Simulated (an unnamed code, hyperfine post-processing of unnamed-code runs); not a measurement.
# Reading the 7Li spectrum of LiFeSi2O6

Calculated values: DFT, PBEsol+U, plane-wave PAW, default files (PAW set soft_2), collinear spin, scalar-relativistic (unnamed code), contact and point-dipole shifts scaled to 320 K with Θ = 0 K (a pure Curie law); spin-only moments, above the ordering temperature.

```
Fe Si O Li
1.0
   -10.74411    0.00000    0.00000
     2.68603   -4.66281    0.00000
     0.00000    0.00000    5.64024
Fe Si O Li
2 4 12 2
Direct
  0.25000 0.00000 0.00000
  0.75000 0.00000 0.00000
  0.25000 0.50000 0.33632
  0.75000 0.50000 0.33632
  0.00000 0.50000 0.66368
  0.50000 0.50000 0.66368
  0.18511 0.21369 0.17006
  0.68511 0.21369 0.17006
  0.42174 0.21369 0.82994
  0.92174 0.21369 0.82994
  0.37970 0.51882 0.50000
  0.87970 0.51882 0.50000
  0.12030 0.48118 0.50000
  0.62030 0.48118 0.50000
  0.07826 0.78631 0.82994
  0.57826 0.78631 0.82994
  0.31489 0.78631 0.17006
  0.81489 0.78631 0.17006
  0.00000 0.00000 0.00000
  0.50000 0.00000 0.00000
```

7Li MAS at 7.05 T (116.7 MHz), 40 kHz, 320 K; contact and dipolar shift alone, no orbital or quadrupolar part; lines under 1.5 % of the strongest are left out. NMR lines, with heights relative to the strongest:

```tsv
position (ppm)	intensity
-2060.1	2.3
-1717.2	7.8
-1374.4	23
-1031.5	60
-688.7	100
-345.8	84
-2.9	64
339.9	32
682.8	33
1025.7	34
1368.5	41
1711.4	28
2054.2	23
2397.1	34
2740.0	26
3082.8	23
3425.7	20
3768.5	27
4111.4	29
4454.3	23
4797.1	15
5140.0	7.7
5482.8	3.4
```

**Question.** Which lines are isotropic ones rather than spinning sidebands, and which Li atoms give them?

Sidebands are spaced by 343 ppm (the spinning rate over the resonance of 116.7 MHz). An isotropic line need not be the tallest: it is the area-weighted centre of its own family of sidebands, and the one that stays put when the rate is changed. Isotropic shifts: 1026 ppm for atom 19 and the 1 atom equivalent to it (2 Fe through links of 88° (4)), reduced anisotropy 4175 ppm.

The run (unnamed code, SCF and fields at the nuclei, PBEsol+U, spin-polarised, LiFeSi2O6, 20 atoms, k-mesh 3×5×4, cutoff 420 eV) took 38 s on 4 threads of AMD EPYC 9R14 (Zen 4), shared host.

[Logs are printed without paths, hosts, clocks, repeated set-up lines and the standing remarks that a program may print on its own settings, such as how far it seeks lower states.]

[Hosts, paths, dates, database ids (printed as entryN), source tags and the programs' standing remarks are cut or masked in the printed files.]
